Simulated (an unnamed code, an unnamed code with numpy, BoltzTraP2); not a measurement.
# CaC2: |S| of holes against n = N_ionised, fitted and tested on a withheld row

System: CaC2, 1 Ca and 2 C in the cell, space group Immm. Cell as run: a = 4.034, b = 4.034, c = 4.034 Å, angles 124.9, 106.2, 98.6°, 3 atoms. From the study “CaC2: polar coupling, polarons and model mobilities”.

Method: DFT PBEsol, scalar-relativistic, plane waves, PAW (unnamed code). Settings shared by all rows: cutoff 420 eV. The relaxation-time mobilities include in-scattering, computed again from the inputs after a first pass without it. The continuum model cannot tell whether a carrier traps itself on a few atoms, as holes do in many halides and oxides. Two models stand side by side: the polaron model dresses the carrier and counts polar modes alone, while the relaxation-time model keeps the bare mass and adds acoustic and impurity scattering, so their mobilities need not agree. Hellwarth's formula also reads low where kT is well under the phonon energy, by about 3kT/2ħω. These are closed-form models on parabolic, isotropic bands, good for trends.

Parabolic valleys; elastic rates added, polar scattering with in-scattering (Rode's ladder).

Results; the value marked ? is withheld:

| n = N_ionised (cm⁻³) | \|S\| of holes (μV/K) |
| --- | --- |
| 1.000e15 | 1142 |
| 1.000e16 | 944 |
| 1.000e17 | 748 |
| 1.000e18 | 555 |
| 1.000e19 | ? |
| 1.000e20 | 183 |

Fit the rows given and predict the |S| of holes at n = N_ionised = 1.000e19 cm⁻³.

**Law.** For a non-degenerate semiconductor the Seebeck coefficient moves by (k/e) ln 10 = 198 μV/K for each decade of carriers, a straight line in log10 n. Only rows with |S| over 200 μV/K (a picked bound, near the onset of degeneracy) and past any maximum of |S| are used. In symbols, S = c0 + c1 log10 n, with |S| of holes in μV/K.

**Fit.** Least squares on 4 rows: the means are 16.5 for log10 n and 847.25 for the value; the sums about the means are Sxx = 5 and Sxy = -978.5. So c1 = Sxy/Sxx = -195.7 and c0 = 847.25 − c1 × 16.5 = 4076.3.

| n = N_ionised (cm⁻³) | log10 n | computed | fit | computed − fit |
| --- | --- | --- | --- | --- |
| 1.000e15 | 15 | 1142 | 1140.8 | 1.2 |
| 1.000e16 | 16 | 944 | 945.1 | -1.1 |
| 1.000e17 | 17 | 748 | 749.4 | -1.4 |
| 1.000e18 | 18 | 555 | 553.7 | 1.3 |

The slope is -196 μV/K a decade, 99 % of the non-degenerate 198.

**Prediction.** At n = N_ionised = 1.000e19 cm⁻³, log10 n = 19, so the law predicts 358.0 μV/K. The computed value is 368 μV/K, 10.0 above the prediction (2.8 % of it). The row lies beyond the fitted rows, so this is an extrapolation. The miss is 8 times the rms residual of the fit, 1.3.

So the prediction fails: the law follows the fitted rows but not this one.

Wall times in the study that this comes from, which may hold more runs than are used here (PBEsol, CaC2, 3 atoms), all on 2 threads of Arm Neoverse V1, shared host:

| program | run | k-mesh | cutoff | dense mesh | runs | wall time |
| --- | --- | --- | --- | --- | --- | --- |
| unnamed code | SCF | 6×6×6 | 420 eV | – | 1 | 1.7 s |
| unnamed code | cell relaxation | 10×10×10 | 420 eV | – | 2 | 8.4 to 29 s each |
| unnamed code | SCF | 10×10×10 | 420 eV | – | 1 | 3.6 s |
| unnamed code | SCF, dense-mesh levels and bands, from a saved state | 10×10×10 | 420 eV | 12×12×12 | 1 | 8.8 s |
| unnamed code | SCF and states at listed k-points, from a saved state | 10×10×10 | 420 eV | – | 3 | 4.4 to 7 s each |
| BoltzTraP2 | BoltzTraP2 interpolation and integration | – | – | 12×12×12 | 1 | 4.3 s |
| unnamed code | relaxation of atoms and states at listed k-points | 8×8×8 | 420 eV | – | 8 | 5 to 8.6 s each |
| unnamed code | relaxation of atoms | 8×8×8 | 420 eV | – | 1 | 5.2 s |
| unnamed code | DFPT phonons | 10×10×10 | 420 eV | – | 1 | 3.1 min |

[Hosts, paths, dates, database ids (printed as entryN), source tags and the programs' standing remarks are cut or masked in the printed files.]
